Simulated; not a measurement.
# From LDA to G0W0: GeAs (P-1)

Wanted: the gap of GeAs (P-1) with a many-body correction, and the time that it takes.

Program: an electronic-structure code. Level of theory: LDA, then G0W0 on it, plane waves, PAW. Results are calculated unless marked as measured.

### 1. Starting point

The cell holds 12 atoms: 6 Ge and 6 As. Cell: a = 3.788 Å, b = 8.468 Å, c = 9.823 Å, α = 75.1°, β = 90.0°, γ = 77.1°.

The start is a structure from the Materials Project. The default PAW set here is soft_2. Its files were made with PBE.

### 2. Relaxing the structure

The structure is relaxed first.

This step: DFT, LDA, plane waves, PAW.

Input file input.yaml:

```yaml
crystal:
  lattice:
    - [3.7876454951, 0.0, 0.0]
    - [1.8879958099, 8.2553302253, 0.0]
    - [0.0043951071, 2.5853590647, 9.476720367]
  atoms:
    - { symbol: Ge, position: [0.26012058, 0.47968253, 0.20910105] }
    - { symbol: Ge, position: [0.73987942, 0.52031747, 0.79089895] }
    - { symbol: Ge, position: [0.36822467, 0.26156511, 0.08083018] }
    - { symbol: Ge, position: [0.63177533, 0.73843489, 0.91916982] }
    - { symbol: Ge, position: [0.93181358, 0.13501562, 0.40940991] }
    - { symbol: Ge, position: [0.06818642, 0.86498438, 0.59059009] }
    - { symbol: As, position: [0.66232193, 0.67574102, 0.17751843] }
    - { symbol: As, position: [0.33767807, 0.32425898, 0.82248157] }
    - { symbol: As, position: [0.96076789, 0.07492988, 0.17437521] }
    - { symbol: As, position: [0.03923211, 0.92507012, 0.82562479] }
    - { symbol: As, position: [0.34634184, 0.3065708, 0.45300434] }
    - { symbol: As, position: [0.65365816, 0.6934292, 0.54699566] }
kpoints:
  mp_grid: { grid: [6, 4, 2] }
hamiltonian:
  xc: lda
scf:
  occupations: { method: fermi_dirac, width: 0.02 }
relax:
  f_tol: 0.01
  max_steps: 80
  cell: {}
output:
  write_density: true
  write_potential: true
  elf: true
  volumetric_format: npy
```

Launch:

```sh
$ dft run input.yaml --threads 3 --pin off --max-ram 92160MiB --backend cuda --events-out ev --progress --plain --runs-dir out --devices 1 --max-vram 13GiB
```

Numbers of over 12 decimals in the logs are rounded to 6 here.

What it wrote:

```text
GPUs: using 1 of 1 available (devices: 1).
Engine: dft, x86_64-unknown-linux-gnu
Pseudopotentials: kind: paw
Pseudopotential: Ge, paw, valence charge 14, recommended cutoff 420 eV (normal), Ge.paw
Pseudopotential: As, paw, valence charge 15, recommended cutoff 420 eV (normal), As.paw
Functional definition: SPW92
  exchange = slater_x
  correlation = pw_c
device memory: the entry about to start is reckoned to put 5.2 GiB on a device that reports 71.5 GiB free (of which the cap on the GPU budget leaves the run 13.0 GiB)
GPU FFT provider: cuFFT
GPU libraries: cuBLAS 13.8.2, cuFFT 12.4.0, cuSOLVER 12.3.4
Crystal: 12 atoms, lattice volume = 296.321 Å³
Basis set: ecut = 420 eV, 5821 PW (Γ)
Bands: 105, of which v1, the nominal top of the filled ones, is band 87 counted from 1 (86 counted from 0)
Symmetry: 2 space group operations
Space group: P-1 (ITA 2), of the structure as read, at distance tolerance 6.7e-5 Å
k-points: 28 of 48
Non-local potential: Ge, projectors of the file, l = 0: 2, l = 1: 2, l = 2: 3, l = 3: 1
Non-local potential: As, projectors of the file, l = 0: 2, l = 1: 2, l = 2: 3, l = 3: 1
PAW form: soft (Blöchl's): semilocal exchange-correlation on the pseudo side does not see the compensation charge
PAW frozen core: Ge, regenerated for the run's functional, and the local potential with it (the file was generated under x = pbe(κ = 0.804, μ = 0.219515), c = pbe(β = 0.066725))
PAW frozen core: As, regenerated for the run's functional, and the local potential with it (the file was generated under x = pbe(κ = 0.804, μ = 0.219515), c = pbe(β = 0.066725))
PAW one-centre angular grid: Ge, 590 points (default); XC on 64 Gauss nodes
PAW one-centre angular grid: As, 590 points (default); XC on 64 Gauss nodes
Initial density: superposition of atomic densities (neutral atoms: chi_scale 0, normalization atom), corrected by the library's trained network
Initial wavefunctions: pseudopotential atomic-orbital guess
GPU buffer pool allocated for 116640 grid points (all kernels)
GPU transforms: local potential and band sums: pruned to the plane-wave sphere, on 25×60×72
Functional: x = slater, c = lda
SCF iter   1: F=—  HF=-53936.255616 eV  |F-HF|=—  |Δ(HF+E_count)|=         —  Δρ=5.03e-3  dr2=5.38e-2  ethr=1.77e-3  ⟨swp⟩=6.1  Hψ=10433  notcnv=0  defer=21
preconditioner: auto → Resta (q_TF=auto, 2.497 Å⁻¹)  ε∞=4.1  [insulator: Δε(μ)=0.444 eV  Ē_g=9.044 eV  σ=0.020 eV  W_gap=1.00  n_scr=74 (ndim 8)  ℏωp=15.9 eV  f_vac=0.097  D(μ)=0.00/eV (n_scr^D=0)  ε∞_Penn≈4.1]
SCF iter   2: F=—  HF=-53936.237593 eV  |F-HF|=—  |Δ(HF+E_count)|=   1.80e-2  Δρ=2.63e-3  dr2=1.23e-2  ethr=3.09e-5  ⟨swp⟩=3.0  Hψ=5130  notcnv=0  defer=337
SCF iter   3: F=—  HF=-53936.234894 eV  |F-HF|=—  |Δ(HF+E_count)|=   2.70e-3  Δρ=6.25e-4  dr2=9.52e-4  ethr=7.09e-6  ⟨swp⟩=2.0  Hψ=3335  notcnv=0  defer=337
SCF iter   4: F=—  HF=-53936.234873 eV  |F-HF|=—  |Δ(HF+E_count)|=   2.16e-5  Δρ=1.50e-4  dr2=1.06e-4  ethr=5.47e-7  ⟨swp⟩=2.0  Hψ=4759  notcnv=0  defer=337
SCF iter   5: F=—  HF=-53936.234488 eV  |F-HF|=—  |Δ(HF+E_count)|=   3.84e-4  Δρ=6.42e-5  dr2=1.64e-5  ethr=6.08e-8  ⟨swp⟩=2.0  Hψ=4759  notcnv=0  defer=337
SCF iter   6: F=—  HF=-53936.234939 eV  |F-HF|=—  |Δ(HF+E_count)|=   4.51e-4  Δρ=1.47e-5  dr2=1.07e-6  ethr=9.45e-9  ⟨swp⟩=2.0  Hψ=3100  notcnv=0  defer=337
SCF iter   7: F=—  HF=-53936.234939 eV  |F-HF|=—  |Δ(HF+E_count)|=   3.23e-7  Δρ=3.91e-6  dr2=1.44e-7  ethr=6.17e-10  ⟨swp⟩=2.0  Hψ=5039  notcnv=0  defer=337
SCF iter   8: F=-53936.234939 eV  HF=-53936.234939 eV  |F-HF|=3.35e-10  |Δ(HF+E_count)|=   3.08e-8  Δρ=1.35e-6  dr2=7.01e-9  ethr=5.75e-11  ⟨swp⟩=9.9  Hψ=22784  notcnv=0
SCF 1 converged in 8 iterations: F = -53936.234939 eV  dr2 = 7.01e-9
  greatest PAW one-centre occupation: 0.999 electrons in one spin orbital (limit 2), on the As atom at site 7 (counted from 0), in its partial waves of l = 2
relax step   1: F+E_penalty+E_count = -53936.23493921 eV  Δ(F+E_penalty+E_count) = +0.000e0 eV  max|allowed force component| = 6.556e-2 eV/Å  Δτ_max = 0.0000 Å  P = -2.045 GPa  Ω = 296.321 Å³  (8 SCF iters, dr2 threshold 1.00e-7 eV, accepted)
[... from here on, the SCF cycles and remarks between the steps are left out ...]
relax step   2: F+E_penalty+E_count = -53936.38927002 eV  Δ(F+E_penalty+E_count) = -1.543e-1 eV  max|allowed force component| = 2.570e-1 eV/Å  Δτ_max = 0.1574 Å  P = +0.419 GPa  Ω = 270.073 Å³  energy of the carried Pulay correction = +4.832e-3 eV  (7 SCF iters, dr2 threshold 1.20e-6 eV, accepted)
relax step   3: F+E_penalty+E_count = -53936.49885542 eV  Δ(F+E_penalty+E_count) = -1.096e-1 eV  max|allowed force component| = 1.647e-1 eV/Å  Δτ_max = 0.0916 Å  P = +0.736 GPa  Ω = 262.950 Å³  energy of the carried Pulay correction = +6.221e-3 eV  (6 SCF iters, dr2 threshold 1.20e-6 eV, accepted)
relax step   4: F+E_penalty+E_count = -53936.55825777 eV  Δ(F+E_penalty+E_count) = -5.940e-2 eV  max|allowed force component| = 5.895e-2 eV/Å  Δτ_max = 0.1044 Å  P = +0.231 GPa  Ω = 258.650 Å³  energy of the carried Pulay correction = +7.077e-3 eV  (7 SCF iters, dr2 threshold 1.20e-6 eV, accepted)
relax step   5: F+E_penalty+E_count = -53936.56488714 eV  Δ(F+E_penalty+E_count) = -6.629e-3 eV  max|allowed force component| = 2.632e-2 eV/Å  Δτ_max = 0.0317 Å  P = -0.125 GPa  Ω = 261.057 Å³  energy of the carried Pulay correction = +6.597e-3 eV  (5 SCF iters, dr2 threshold 1.14e-6 eV, accepted)
relax step   6: F+E_penalty+E_count = -53936.56532381 eV  Δ(F+E_penalty+E_count) = -4.367e-4 eV  max|allowed force component| = 3.804e-3 eV/Å  Δτ_max = 0.0074 Å  P = +0.005 GPa  Ω = 260.893 Å³  energy of the carried Pulay correction = +6.629e-3 eV  (5 SCF iters, dr2 threshold 7.40e-8 eV, accepted)
relax step   7: F+E_penalty+E_count = -53936.56534402 eV  Δ(F+E_penalty+E_count) = -2.021e-5 eV  max|allowed force component| = 2.658e-3 eV/Å  Δτ_max = 0.0011 Å  P = +0.001 GPa  Ω = 260.905 Å³  energy of the carried Pulay correction = +6.627e-3 eV  (5 SCF iters, dr2 threshold 9.39e-9 eV, accepted)
relax step   8: F+E_penalty+E_count = -53936.55982290 eV  Δ(F+E_penalty+E_count) = +5.521e-3 eV  max|allowed force component| = 2.637e-3 eV/Å  Δτ_max = 0.0000 Å  P = -0.003 GPa  Ω = 260.905 Å³  stress off target by 2.92e-2 GPa  SCF on the basis re-selected at this cell (its energy is not comparable with the rows above)  (6 SCF iters)
basis re-selected at this cell: Δ(F+E_penalty+E_count) = +5.521e-3 eV, ΔP = -0.004 GPa vs the last step (what re-selecting the basis moved, of the pressure what is left beyond the Pulay correction that the steps carried, after the strain that the cell walked since its last selection, with what the two solves' SCF thresholds leave and, on support functions, any second-order correction that the steps lacked; it is no measure of the basis error at this ecutwfc). The dense FFT grid was sized anew with the basis: this SCF ran on 27×54×64 points, the steps before it on 27×60×72, so part of this shift can come from that change (see relax.cell in the input reference). [rest of the remark cut]
SCF converged after 6 iterations
Free energy (F): -53936.559823 eV
Harris-Foulkes:  -53936.559823 eV  (|F-HF|=7.28e-11)
Internal energy: -53936.559675 eV  (E = F + TS)
E sigma→0 (E₀):  -53936.559749 eV
Entropy (-TS):   -0.000148 eV (-0.012 meV/atom)
Fermi energy:    9.438927 eV
--- Per-component energies (eV) ---
  E_band       = -2341.284417
  E_kinetic    = 1295.114537
  E_local      = -25043.326426  (includes V_loc(G=0)·N_el)
  E_nonlocal   = -1463.714841
  E_hartree    = 12137.899021
  E_xc         = -928.067851
  E_vxc        = -871.919444  (∫ρ·V_xc dr)
  E_paw        = -22165.828377  (= ΣΔE_a)
  E_vpaw       = -533.238370  (= ΣTr[D̂ρ^β])
  E_aug_tail   = 0.001700  (compensation charges beyond the density's cutoff)
  E_ewald      = -17792.538776
  E_core_change = 23.901338  (= ΣΔE_core)
  E_smearing   = -0.000148  (= −TS)
  E_closure    = -0.000000  (closes the sum)
  Σ components = -53936.559823   (vs F -53936.559823, Δ=0.00e0)
--- Forces (eV/Å), atoms counted from 1 ---
  atom   1  Ge     0.00015503     0.00105621    -0.00144688
  atom   2  Ge    -0.00015503    -0.00105621     0.00144688
  atom   3  Ge    -0.00007617    -0.00093969     0.00263724
  atom   4  Ge     0.00007617     0.00093969    -0.00263724
  atom   5  Ge     0.00010535     0.00051596     0.00059737
  atom   6  Ge    -0.00010535    -0.00051596    -0.00059737
  atom   7  As     0.00001361     0.00043510    -0.00073680
  atom   8  As    -0.00001361    -0.00043510     0.00073680
  atom   9  As    -0.00005249    -0.00067806    -0.00012084
  atom  10  As     0.00005249     0.00067806     0.00012084
  atom  11  As    -0.00006751    -0.00089927    -0.00175885
  atom  12  As     0.00006751     0.00089927     0.00175885
  max |Σ_I F_I| component: 0.00e0 eV/Å
--- Stress (GPa, compression-positive) ---
        0.011788       0.001749      -0.000434
        0.001749       0.003738      -0.010575
       -0.000434      -0.010575      -0.025810
  P = ⅓ Tr σ = -0.0034 GPa (-0.034 kbar)
--- Band table (eV; the first three rows and the last of 28) ---
  k-point 0: bands = [... 83 lower, 7.6641, 7.8013, 8.0263, 8.3552, 10.1331, 10.6772, 11.1419, 11.5118, ... 14 higher]
  k-point 1: bands = [... 83 lower, 7.9717, 8.0608, 8.3131, 8.4067, 10.1107, 10.2790, 10.3693, 10.9079, ... 14 higher]
  k-point 2: bands = [... 83 lower, 8.1251, 8.2402, 8.2692, 8.8526, 10.0779, 10.3807, 10.4478, 11.1160, ... 14 higher]
  k-point 27: bands = [... 83 lower, 7.1734, 7.7635, 8.3144, 8.3368, 9.7671, 10.0763, 10.1122, 11.0895, ... 14 higher]
--- Relaxed structure (7 steps of the walk, 7 accepted, 1 SCFs on fresh bases) ---
  F+E_penalty+E_count = -53936.55982290 eV   max|allowed force component| = 2.637e-3 eV/Å   (the final SCF, on the basis selected at the relaxed cell)
  cell:  # Å, volume = 260.9049 Å³
    - [3.809961, 0.00138953, -0.00121814]
    - [1.902148, 7.418588336675, -0.394315]
    - [0.00232165, 1.871140, 9.132376]
  atoms:
    - { symbol: Ge, position: [0.251018, 0.497858, 0.214935] }
    - { symbol: Ge, position: [0.748982, 0.502142, 0.785065] }
    - { symbol: Ge, position: [0.375891, 0.248271, 0.073426] }
    - { symbol: Ge, position: [0.624109, 0.751729, 0.926574] }
    - { symbol: Ge, position: [0.930720, 0.138598, 0.410853] }
    - { symbol: Ge, position: [0.069280, 0.861402, 0.589147] }
    - { symbol: As, position: [0.646043, 0.707728, 0.191332] }
    - { symbol: As, position: [0.353957, 0.292272, 0.808668] }
    - { symbol: As, position: [0.972992, 0.054110, 0.162413] }
    - { symbol: As, position: [0.027008, 0.945890, 0.837587] }
    - { symbol: As, position: [0.334667, 0.330715, 0.460748] }
    - { symbol: As, position: [0.665333, 0.669285, 0.539252] }
```

It took 23 s on 1 × NVIDIA H100 80GB HBM3 (shared by 6 runs) with 3 threads of AMD EPYC 7R13 (Zen 3), shared host; peak memory 1.1 GiB.

Relaxation path:

| step | energy less that of the first step (eV) | largest force component (eV/Å) | pressure (GPa) | volume (Å³) |
| --- | --- | --- | --- | --- |
| 1 | 0.0000 | 0.0656 | -2.05 | 296.32 |
| 2 | -0.1543 | 0.2570 | 0.42 | 270.07 |
| 3 | -0.2639 | 0.1647 | 0.74 | 262.95 |
| 4 | -0.3233 | 0.0590 | 0.23 | 258.65 |
| 5 | -0.3299 | 0.0263 | -0.12 | 261.06 |
| 6 | -0.3304 | 0.0038 | 0.00 | 260.89 |
| 7 | -0.3304 | 0.0027 | 0.00 | 260.90 |
| 8* | -0.3249 | 0.0026 | 0.00 | 260.90 |

Relaxation steps marked * repeat the geometry before them on a plane-wave basis chosen anew for their cell, so energy and pressure can jump there.

The run keeps the 2 symmetry operations that it works with, so distortions that break them were not tested.

```csv
cell as run,before,after,change
a (Å),3.788,3.810,+0.6 %
b (Å),8.468,7.669,-9.4 %
c (Å),9.823,9.322,-5.1 %
α (°),75.13,81.73,+8.8 %
β (°),89.97,90.00,+0.0 %
γ (°),77.12,75.62,-1.9 %
volume (Å³/atom),24.69,21.74,-12.0 %
```

The atoms that moved most (Å, as changes of fractional coordinates times the final cell):

```
atom      dx      dy      dz  length
 As7  -0.001   0.263   0.114   0.287
 As8   0.001  -0.263  -0.114   0.287
As10  -0.007   0.177   0.101   0.204
 As9   0.007  -0.177  -0.101   0.204
As11   0.001   0.194   0.061   0.203
As12  -0.001  -0.194  -0.061   0.203
 Ge2   0.000  -0.146  -0.046   0.153
 Ge1   0.000   0.146   0.046   0.153
```

The program's warnings for this run: band table not solved further.

[end of part 1 of 4]

[Paths, hosts, dates, memory and timing lines, banners, echoed tables and standing remarks are left out of the program output.]

[Logs are printed without paths, hosts, clocks, repeated set-up lines and the standing remarks that a program may print on its own settings, such as how far it seeks lower states.]

[Runs of the session that timed out or met a known fault of the program may be left out.]

[Cells called generated may have been cut or substituted from an entry of the Crystallography Open Database or the Materials Project.]

[Hosts, paths, dates, database ids (printed as entryN), source tags and the programs' standing remarks are cut or masked in the printed files.]

[Where an RPA ε∞ is given, it is that of the G0W0 mesh and is not shown converged in it. Names of k-points follow the symmetry that the program found, which can be lower than the space group named. Band edges on a path are those of the sampled points; other points can move an edge, and change direct to indirect where valleys lie close.]

[Hybrid gaps are those of their k-mesh and are not shown converged in it.]
